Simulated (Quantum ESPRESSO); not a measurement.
## KI (Fm-3m): functionals and potentials for phonons

Wanted: the same phonon run on KI (Fm-3m) at several levels.

Calculated with Quantum ESPRESSO 7.5; DFT LDA, scalar-relativistic, plane waves, PseudoDojo norm-conserving pseudopotentials.

## 1. The structure

Symmetry: Fm-3m, No. 225, cubic system. Conventional cell: a = 7.066 Å, b = 7.066 Å, c = 7.066 Å, α = 90.00°, β = 90.00°, γ = 90.00°. Nearest to K lie 6 I at 3.53 Å. Nearest to I lie 6 K at 3.53 Å. Farther neighbours and most contacts between anions are not listed.

Coordinates:

```cif
data_structure
_symmetry_space_group_name_H-M 'Fm-3m'
_symmetry_Int_Tables_number 225
_cell_length_a 7.0655
_cell_length_b 7.0655
_cell_length_c 7.0655
_cell_angle_alpha 90.000
_cell_angle_beta 90.000
_cell_angle_gamma 90.000
_cell_volume 352.73
loop_
_atom_site_label
_atom_site_type_symbol
_atom_site_symmetry_multiplicity
_atom_site_Wyckoff_symbol
_atom_site_fract_x
_atom_site_fract_y
_atom_site_fract_z
_atom_site_occupancy
K1 K 4 a 0.00000 0.00000 0.00000 1
I1 I 4 b 0.50000 0.00000 0.00000 1
```

## 2. A probe with smearing

Before anything dear is run, a loose run with smearing shows whether this is a metal and how far the cell is from rest.

File probe.in:

```
&control
   calculation = 'scf'
   prefix = 'x'
   outdir = './tmp'
   pseudo_dir = './pseudo'
   tprnfor = .true.
   tstress = .true.
   verbosity = 'high'
/
&system
   ibrav = 0
   nat = 2
   ntyp = 2
   ecutwfc = 72.0
   occupations = 'smearing'
   smearing = 'gaussian'
   degauss = 0.01
/
&electrons
   conv_thr = 1.0d-07
   mixing_beta = 0.7
   electron_maxstep = 100
/
ATOMIC_SPECIES
 K      39.0983  K.upf
 I     126.9045  I.upf
CELL_PARAMETERS angstrom
     0.000000000    3.532775000    3.532775000
     3.532775000    0.000000000    3.532775000
     3.532775000    3.532775000    0.000000000
ATOMIC_POSITIONS crystal
 K      0.000000000   0.000000000   0.000000000
 I      0.500000000   0.500000000   0.500000000
K_POINTS automatic
 4 4 4 0 0 0
```

On the command line:

```bash
> OMP_NUM_THREADS=1 mpirun -n 4 pw.x -nk 4 -in probe.in > probe.out
```

Then come: relaxation; ground state; linear response at Γ; modes with the sum rule; the LO-TO splitting (1 0 0); relaxation, PBE, PseudoDojo NC; self-consistent run for the response, PBE, PseudoDojo NC; zone-centre response, PBE, PseudoDojo NC; modes with the sum rule, PBE, PseudoDojo NC; check by a frozen phonon, PBE, PseudoDojo NC; the LO-TO splitting (0 0 1); relaxation, PBEsol, PseudoDojo NC; ground state, PBEsol, PseudoDojo NC; linear response at Γ, PBEsol, PseudoDojo NC; zone-centre analysis, PBEsol, PseudoDojo NC; A frozen mode, PBEsol, PseudoDojo NC; modes along a direction of q (0 0 1); all levels side by side. Settings of the main run: cutoff 72 Ry, 6×6×6 k-mesh, fixed occupations, response threshold 1.00e-18, field response on, q point (0, 0, 0).

Q: Predict the highest mode moved by the LO-TO term, largest Born charge in size and mean static dielectric constant.

Neutrality makes the Born charges add up to zero. The most electronegative element, I, alone carries negative charge. Counted from their means, the levels span 15.6 % in volume and 26.9 % in the highest listed mode. Levels with a larger cell give a softer mode.

```
volume per atom                                                                     : 39.6 Å³
gap on the k-mesh                                                                   : 3.87 eV
highest optical zone-centre mode (no LO-TO term)                                    : 114.8 cm⁻¹
highest mode moved by the LO-TO term                                                : 146 cm⁻¹
mean high-frequency dielectric constant                                             : 3.13
largest Born charge in size (third of the trace)                                    : 1.11 e
mean static dielectric constant                                                     : 5.07
imaginary optical modes at the zone centre, first level (no q mesh in this session) : none
highest listed optical mode, LDA with PseudoDojo NC                                 : 114.8 cm⁻¹
highest listed optical mode, PBE with PseudoDojo NC                                 : 87.74 cm⁻¹
highest listed optical mode, PBEsol with PseudoDojo NC                              : 99.05 cm⁻¹
```

At the LDA level the optical modes of KI (Fm-3m) at the zone centre (no LO-TO term) lie at 115 cm⁻¹. Along the directions run, the highest mode that the macroscopic field moves lies at 146 cm⁻¹. Lattice motion raises the mean dielectric constant from 3.134 to 5.070. The Born charge of I is -1.110 e against a formal charge of -1, somewhat above it. The Lyddane-Sachs-Teller relation holds: (ωLO/ωTO)² is 1.62 and ε₀/ε∞ is 1.62. These are harmonic frequencies at zero temperature: anharmonic shifts and linewidths and thermal expansion are left out. Spin-orbit coupling is left out, which can matter for the heavy elements here.

Measured cost of this study's runs, whether or not they are used above (KI, 2 atoms), on shared hosts:

| program | run | level | k-mesh | cutoff | hardware | runs | wall time |
| --- | --- | --- | --- | --- | --- | --- | --- |
| Quantum ESPRESSO's pw.x | SCF | LDA | 4×4×4 | 72 Ry | 4 MPI ranks of Intel Xeon at 2.70GHz | 1 | 4.5 s |
| Quantum ESPRESSO's pw.x | cell relaxation | LDA | 6×6×6 | 86 Ry | 4 MPI ranks of Intel Xeon at 2.70GHz | 1 | 1.8 min |
| Quantum ESPRESSO's pw.x | SCF | LDA | 6×6×6 | 72 Ry | 4 MPI ranks of Intel Xeon at 2.70GHz | 1 | 10 s |
| Quantum ESPRESSO's ph.x | phonons by linear response | LDA | 6×6×6 | 72 Ry | 4 MPI ranks of Intel Xeon at 2.70GHz | 1 | 3 min |
| Quantum ESPRESSO's dynmat.x | zone-centre modes, IR and Raman | LDA | 6×6×6 | 72 Ry | 1 thread of Intel Xeon at 2.70GHz | 2 | 0.68 to 0.72 s each |
| Quantum ESPRESSO's pw.x | cell relaxation | PBE | 6×6×6 | 89 Ry | 4 MPI ranks of Intel Xeon at 2.70GHz | 1 | 2.4 min |
| Quantum ESPRESSO's pw.x | SCF | PBE | 6×6×6 | 74 Ry | 4 MPI ranks of Intel Xeon at 2.70GHz | 2 | 17 to 23 s each |
| Quantum ESPRESSO's ph.x | phonons by linear response | PBE | 6×6×6 | 74 Ry | 4 MPI ranks of Intel Xeon at 2.70GHz | 1 | 3.8 min |
| Quantum ESPRESSO's dynmat.x | zone-centre modes, IR and Raman | PBE | 6×6×6 | 74 Ry | 1 thread of Intel Xeon at 2.70GHz | 2 | 0.77 to 0.94 s each |
| Quantum ESPRESSO's pw.x | cell relaxation | PBEsol | 6×6×6 | 89 Ry | 4 MPI ranks of Intel Xeon at 2.70GHz | 1 | 2.1 min |
| Quantum ESPRESSO's pw.x | SCF | PBEsol | 6×6×6 | 74 Ry | 4 MPI ranks of Intel Xeon at 2.70GHz | 2 | 11 to 16 s each |
| Quantum ESPRESSO's ph.x | phonons by linear response | PBEsol | 6×6×6 | 74 Ry | 4 MPI ranks of Intel Xeon at 2.70GHz | 1 | 3.1 min |
| Quantum ESPRESSO's dynmat.x | zone-centre modes, IR and Raman | PBEsol | 6×6×6 | 74 Ry | 1 thread of Intel Xeon at 2.70GHz | 2 | 0.66 to 0.71 s each |

Each time is that of one step. Some steps read the files of earlier runs, which need not all be listed here.

[Host names and launcher messages were left out of these logs when they were recorded.]

[Logs are printed without paths, hosts, clocks, repeated set-up lines and the standing remarks that a program may print on its own settings, such as how far it seeks lower states.]

[Hosts, paths, dates, database ids (printed as entryN), source tags and the programs' standing remarks are cut or masked in the printed files.]
